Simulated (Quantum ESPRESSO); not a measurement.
# MnTlCl3: parallel moments in the primitive cell

Aim: the moments that MnTlCl3 holds when they start parallel.

Program: Quantum ESPRESSO 7.5. Level of theory: PBE with U = 2.4 eV on Mn d (ortho-atomic projectors); plane waves with GBRV 1.5 PBE potentials, no spin-orbit coupling. Results are calculated unless marked as measured.

### 1. The starting structure

It takes space group Pm-3m (No. 221, cubic). Conventional cell: a = 5.069 Å, b = 5.069 Å, c = 5.069 Å, α = 90.00°, β = 90.00°, γ = 90.00°. Mn has 6 Cl at 2.53 Å nearest. Nearest to Tl lie 12 Cl at 3.58 Å. Nearest to Cl lie 2 Mn at 2.53 Å. Farther neighbours and most contacts between anions are not listed.

The cell comes from Materials Project 2023-11-01, a database of computed structures, and need not be the stable phase.

### 2. Run 1, typed as ferro +

The signs are those of the starting moments on the seeded atoms, the atoms that are given a moment.

Input file pw.in:

```
&CONTROL
  calculation = 'scf'
  prefix = 'pwscf'
  outdir = './tmp'
  pseudo_dir = './pseudo'
  disk_io = 'nowf'
  tprnfor = .true.
  tstress = .true.
/
&SYSTEM
  ibrav = 0
  celldm(1) = 8
  nat = 5
  ntyp = 3
  ecutwfc = 40
  ecutrho = 280
  nbnd = 36
  occupations = 'smearing'
  smearing = 'fd'
  degauss = 0.00734986
  nspin = 2
  starting_magnetization(1) = 0.3
  starting_magnetization(2) = 0
  starting_magnetization(3) = 0
/
&ELECTRONS
  conv_thr = 1d-08
  electron_maxstep = 150
  mixing_beta = 0.3
/
ATOMIC_SPECIES
Mn     54.9380 mn_pbe_v1.5.uspp.F.UPF
Tl    204.3800 tl_pbe_v1.2.uspp.F.UPF
Cl     35.4500 cl_pbe_v1.4.uspp.F.UPF
CELL_PARAMETERS alat
   1.1974422026200    0.0000000000000    0.0000000000000
   0.0000000000000    1.1974422026200    0.0000000000000
   0.0000000000000    0.0000000000000    1.1974422026200
ATOMIC_POSITIONS crystal
Mn      0.5000000000    0.5000000000    0.5000000000
Tl      0.0000000000    0.0000000000    0.0000000000
Cl      0.0000000000    0.5000000000    0.5000000000
Cl      0.5000000000    0.5000000000    0.0000000000
Cl      0.5000000000    0.0000000000    0.5000000000
K_POINTS automatic
4 4 4 0 0 0
HUBBARD {ortho-atomic}
U Mn-3d 2.4000
```

Run with:

```console
$ OMP_NUM_THREADS=1 mpirun -n 2 pw.x -nk 2 -in pw.in > pw.out
```

The log of the run:

```text
Program PWSCF v.7.5 starts

     Message from routine setup:
     using ibrav=0 with symmetry is DISCOURAGED, use correct ibrav instead

     K-points division:     npool     =       2
     Subspace diagonalization in iterative solution of the eigenvalue problem:

     G-vector sticks info
     --------------------
     sticks:   dense  smooth     PW     G-vecs:    dense   smooth      PW
     Sum        2053    1177    349                69599    30047    4945

     Using Slab Decomposition

     bravais-lattice index     =            0
     lattice parameter (alat)  =       8.0000  a.u.
     unit-cell volume          =     879.0906 (a.u.)^3
     number of atoms/cell      =            5
     number of atomic types    =            3
     number of electrons       =        49.00
     number of Kohn-Sham states=           36
     kinetic-energy cutoff     =      40.0000  Ry
     charge density cutoff     =     280.0000  Ry
     scf convergence threshold =      1.0E-08
     mixing beta               =       0.3000
     number of iterations used =            8  plain     mixing
     Exchange-correlation=  SLA  PW   PBX  PBC
                           (   1   4   3   4   0   0   0)
     Hubbard projectors: ortho-atomic
     Hubbard parameters of DFT+U (Dudarev formulation) in eV:
     U(Mn-3d) =  2.4000

     Internal variables: lda_plus_u =T, lda_plus_u_kind = 0

     Internal variables: orbital_resolved =F, hub_pot_fix =F, apply_U = F

     celldm(1)=   8.000000  celldm(2)=   0.000000  celldm(3)=   0.000000
     celldm(4)=   0.000000  celldm(5)=   0.000000  celldm(6)=   0.000000

     crystal axes: (cart. coord. in units of alat)
               a(1) = (   1.197442   0.000000   0.000000 )
               a(2) = (   0.000000   1.197442   0.000000 )
               a(3) = (   0.000000   0.000000   1.197442 )

     reciprocal axes: (cart. coord. in units 2 pi/alat)
               b(1) = (  0.835113  0.000000  0.000000 )
               b(2) = (  0.000000  0.835113  0.000000 )
               b(3) = (  0.000000  0.000000  0.835113 )

     PseudoPot. # 1 for Mn read from file:
     mn_pbe_v1.5.uspp.F.UPF
     Pseudo is Ultrasoft + core correction, Zval = 15.0
     Generated by new atomic code, or converted to UPF format
     Using radial grid of  859 points,  6 beta functions with:
                l(1) =   0
                l(2) =   0
                l(3) =   1
                l(4) =   1
                l(5) =   2
                l(6) =   2
     Q(r) pseudized with  8 coefficients,  rinner =    0.950   0.950   0.950
                                                       0.950   0.950

     PseudoPot. # 2 for Tl read from file:
     tl_pbe_v1.2.uspp.F.UPF
     Pseudo is Ultrasoft + core correction, Zval = 13.0
     Generated by new atomic code, or converted to UPF format
     Using radial grid of  899 points,  6 beta functions with:
                l(1) =   0
                l(2) =   0
                l(3) =   1
                l(4) =   1
                l(5) =   2
                l(6) =   2
     Q(r) pseudized with  6 coefficients,  rinner =    1.100   1.100   1.100
                                                       1.100   1.100

     PseudoPot. # 3 for Cl read from file:
     cl_pbe_v1.4.uspp.F.UPF
     Pseudo is Ultrasoft + core correction, Zval =  7.0
     Generated by new atomic code, or converted to UPF format
     Using radial grid of  909 points,  6 beta functions with:
                l(1) =   0
                l(2) =   0
                l(3) =   1
                l(4) =   1
                l(5) =   2
                l(6) =   2
     Q(r) pseudized with  8 coefficients,  rinner =    1.300   1.300   1.300
                                                       1.300   1.300

     atomic species   valence    mass     pseudopotential
     Mn               15.00    54.93800     Mn( 1.00)
     Tl               13.00   204.38000     Tl( 1.00)
     Cl                7.00    35.45000     Cl( 1.00)

     Starting magnetic structure
     atomic species   magnetization
     Mn              0.300
     Tl              0.000
     Cl              0.000

     48 Sym. Ops., with inversion, found

   Cartesian axes

     site n.     atom                  positions (alat units)
         1        Mn     tau(   1) = (   0.5987211   0.5987211   0.5987211  )
         2        Tl     tau(   2) = (   0.0000000   0.0000000   0.0000000  )
         3        Cl     tau(   3) = (   0.0000000   0.5987211   0.5987211  )
         4        Cl     tau(   4) = (   0.5987211   0.5987211   0.0000000  )
         5        Cl     tau(   5) = (   0.5987211   0.0000000   0.5987211  )

     number of k points=    10  Fermi-Dirac smearing, width (Ry)=  0.0073
                       cart. coord. in units 2pi/alat
        k(    1) = (   0.0000000   0.0000000   0.0000000), wk =   0.0156250
        k(    2) = (   0.0000000   0.0000000   0.2087783), wk =   0.0937500
        k(    3) = (   0.0000000   0.0000000  -0.4175567), wk =   0.0468750
        k(    4) = (   0.0000000   0.2087783   0.2087783), wk =   0.1875000
        k(    5) = (   0.0000000   0.2087783  -0.4175567), wk =   0.1875000
        [... 5 further k-points ...]

     Dense  grid:    69599 G-vectors     FFT dimensions: (  54,  54,  54)

     Smooth grid:    30047 G-vectors     FFT dimensions: (  40,  40,  40)

     Check: negative core charge=   -0.000015
     Generating pointlists ...
     new r_m :   0.2470 (alat units)  1.9758 (a.u.) for type    1
     new r_m :   0.3493 (alat units)  2.7942 (a.u.) for type    2
     new r_m :   0.2470 (alat units)  1.9758 (a.u.) for type    3

     Initial potential from superposition of free atoms

     starting charge      48.4950, renormalised to      49.0000

     negative rho (up, down):  4.754E-02 4.770E-02

     STARTING HUBBARD OCCUPATIONS:

     =================== HUBBARD OCCUPATIONS ===================
     ------------------------ ATOM    1 ------------------------
     Tr[ns(  1)] (up, down, total) =   5.00000  0.00000  5.00000
     Atomic magnetic moment for atom   1 =   5.00000
     [... lines left out ...]
     Number of occupied Hubbard levels =    5.0000

     Atomic wfc used for Hubbard projectors are orthogonalized

     Starting wfcs are   34 randomized atomic wfcs +    2 random wfcs

     Self-consistent Calculation

     iteration #  1     ecut=    40.00 Ry     beta= 0.30
     Davidson diagonalization with overlap
     ethr =  1.00E-02,  avg # of iterations =  6.0

     =================== HUBBARD OCCUPATIONS ===================
     ------------------------ ATOM    1 ------------------------
     Tr[ns(  1)] (up, down, total) =   4.96388  0.19951  5.16339
     Atomic magnetic moment for atom   1 =   4.76437
     [... lines left out ...]
     Number of occupied Hubbard levels =    5.1634

     Threshold (ethr) on eigenvalues was too large:
     Diagonalizing with lowered threshold

     Davidson diagonalization with overlap
     ethr =  4.69E-04,  avg # of iterations =  3.2

     negative rho (up, down):  4.744E-02 4.747E-02

     total energy              =    -456.37970502 Ry
     estimated scf accuracy    <       0.23253285 Ry

     total magnetization       =     5.00 Bohr mag/cell
     absolute magnetization    =     5.00 Bohr mag/cell

     iteration #  2     ecut=    40.00 Ry     beta= 0.30
     Davidson diagonalization with overlap
     ethr =  4.75E-04,  avg # of iterations =  1.9

     negative rho (up, down):  4.714E-02 4.702E-02

     total energy              =    -456.39733702 Ry
     estimated scf accuracy    <       0.04091508 Ry

     total magnetization       =     5.00 Bohr mag/cell
     absolute magnetization    =     5.00 Bohr mag/cell

     iteration #  3     ecut=    40.00 Ry     beta= 0.30
     Davidson diagonalization with overlap
     ethr =  8.35E-05,  avg # of iterations =  6.7

     negative rho (up, down):  4.668E-02 4.678E-02

     total energy              =    -456.40583987 Ry
     estimated scf accuracy    <       0.00846655 Ry

     total magnetization       =     5.00 Bohr mag/cell
     absolute magnetization    =     5.00 Bohr mag/cell

     [... further iterations left out ...]

     iteration #  8     ecut=    40.00 Ry     beta= 0.30
     Davidson diagonalization with overlap
     ethr =  3.82E-09,  avg # of iterations =  5.7

     negative rho (up, down):  4.623E-02 4.654E-02

     total energy              =    -456.40768253 Ry
     estimated scf accuracy    <       0.00000022 Ry

     total magnetization       =     5.00 Bohr mag/cell
     absolute magnetization    =     5.00 Bohr mag/cell

     iteration #  9     ecut=    40.00 Ry     beta= 0.30
     Davidson diagonalization with overlap
     ethr =  4.47E-10,  avg # of iterations =  3.4

     negative rho (up, down):  4.623E-02 4.654E-02

     total energy              =    -456.40768276 Ry
     estimated scf accuracy    <       0.00000005 Ry

     total magnetization       =     5.00 Bohr mag/cell
     absolute magnetization    =     5.00 Bohr mag/cell

     iteration # 10     ecut=    40.00 Ry     beta= 0.30
     Davidson diagonalization with overlap
     ethr =  1.00E-10,  avg # of iterations =  2.0

     negative rho (up, down):  4.622E-02 4.654E-02

     total energy              =    -456.40768281 Ry
     estimated scf accuracy    <       0.00000001 Ry

     total magnetization       =     5.00 Bohr mag/cell
     absolute magnetization    =     5.00 Bohr mag/cell

     iteration # 11     ecut=    40.00 Ry     beta= 0.30
     Davidson diagonalization with overlap
     ethr =  2.69E-11,  avg # of iterations =  2.8

     negative rho (up, down):  4.622E-02 4.654E-02

     Magnetic moment per site  (integrated on atomic sphere of radius R)
     atom   1 (R=0.247)  charge= 13.0111  magn=  4.4674
     atom   2 (R=0.349)  charge= 11.6428  magn=  0.0015
     atom   3 (R=0.247)  charge=  5.5965  magn=  0.0506
     atom   4 (R=0.247)  charge=  5.5965  magn=  0.0506
     atom   5 (R=0.247)  charge=  5.5965  magn=  0.0506

     End of self-consistent calculation

     =================== HUBBARD OCCUPATIONS ===================
     ------------------------ ATOM    1 ------------------------
     Tr[ns(  1)] (up, down, total) =   4.97715  0.26996  5.24712
     Atomic magnetic moment for atom   1 =   4.70719
     [... lines left out ...]
     Number of occupied Hubbard levels =    5.2471

     [... lines left out ...]
     the Fermi energy is     6.2014 ev

!    total energy              =    -456.40768287 Ry
     estimated scf accuracy    <          3.2E-09 Ry
     smearing contrib. (-TS)   =      -0.00000014 Ry
     internal energy E=F+TS    =    -456.40768272 Ry

     The total energy is F=E-TS. E is the sum of the following terms:
     one-electron contribution =    -220.32008043 Ry
     hartree contribution      =     131.32166993 Ry
     xc contribution           =    -117.16153752 Ry
     ewald contribution        =    -250.27182920 Ry
     Hubbard energy            =       0.02409450 Ry

     total magnetization       =     5.00 Bohr mag/cell
     absolute magnetization    =     5.00 Bohr mag/cell

     convergence has been achieved in  11 iterations

     negative rho (up, down):  4.622E-02 4.654E-02

     Forces acting on atoms (cartesian axes, Ry/au):

     atom    1 type  1   force =     0.00000000    0.00000000    0.00000000
     atom    2 type  2   force =     0.00000000    0.00000000    0.00000000
     atom    3 type  3   force =     0.00000000    0.00000000    0.00000000
     atom    4 type  3   force =     0.00000000    0.00000000    0.00000000
     atom    5 type  3   force =     0.00000000    0.00000000    0.00000000

     Total force =     0.000000     Total SCF correction =     0.000000

     Computing stress (Cartesian axis) and pressure

     negative rho (up, down):  4.622E-02 4.654E-02
          total   stress  (Ry/bohr**3)                   (kbar)     P=        2.34
   0.00001589   0.00000000   0.00000000            2.34        0.00        0.00
   0.00000000   0.00001589   0.00000000            0.00        2.34        0.00
   0.00000000   0.00000000   0.00001589            0.00        0.00        2.34

=------------------------------------------------------------------------------=
   JOB DONE.
=------------------------------------------------------------------------------=
```

It took 42 s on 2 MPI ranks of Arm Neoverse V2, shared host; peak memory 0.45 GiB; 84 s of CPU time.

Spin moment in the atom's sphere by atom:

```tsv
atom	spin moment in the atom's sphere (μB)
Mn1	4.47
Tl2	0.00
Cl3	0.05
Cl4	0.05
Cl5	0.05
```

This step gave:

```yaml
smearing_term_ts: 1.94e-6 eV
pressure: 0.2338 GPa
magnetization: 5 μB
absolute_magnetization: 5.001 μB
final_state: ferromagnetic
```

Spin density in the ac plane at fractional y = 0.500, with atoms of Mn and Cl within 0.2 Å of it.

Ten even steps from '0' (0.0 e/Å³) to '9' (6.2 e/Å³), each cell a mean:
```
00000000000000
00000000000000
00000000000000
00000000000000
00000011000000
00000157300000
00000179400000
00000023100000
00000000000000
00000000000000
00000000000000
00000000000000
00000000000000
```
Columns run along a (5.1 Å), rows up along c (5.1 Å). Atoms in or near the plane, at fractional coordinates: Mn at (0.50, 0.50), Cl at (0.00, 0.50), Cl at (0.50, 0.00).

Valence density in the ac plane at fractional y = 0.500, with atoms of Mn and Cl within 0.2 Å of it. It is the smooth field of the valence electrons, not physical close to the nuclei.

Ten steps, logarithmic in the rise over the least value, from '_' (0 e/Å³) to '@' (16 e/Å³), each cell a mean:
```
______..::======++==::______
________::--======::..______
________..::::--::..________
::::..____..::::....__....::
====::....--++**==::..::--==
==++==::::++@@@@##--::--====
..++==::::**@@@@%%==::--====
++==--::..==##%%**::..::==++
----::....::----::......::--
....______..::::....____....
________..::------::..______
______..::==++++==--..______
______..--====..++==::______
```
Columns run along a (5.1 Å), rows up along c (5.1 Å). Atoms in or near the plane, at fractional coordinates: Mn at (0.50, 0.50), Cl at (0.00, 0.50), Cl at (0.50, 0.00).

(Part 1 of 2 ends here.)

[Logs and program files are shortened in this print: banners, set-up blocks, solver, clock and traceback lines can be left out without a mark of their own.]

[Logs are printed without paths, hosts, clocks, repeated set-up lines and the standing remarks that a program may print on its own settings, such as how far it seeks lower states.]

[Hosts, paths, dates, database ids (printed as entryN), source tags and the programs' standing remarks are cut or masked in the printed files.]

[Where a cell is said to come from a database of computed structures, the database is the Materials Project.]
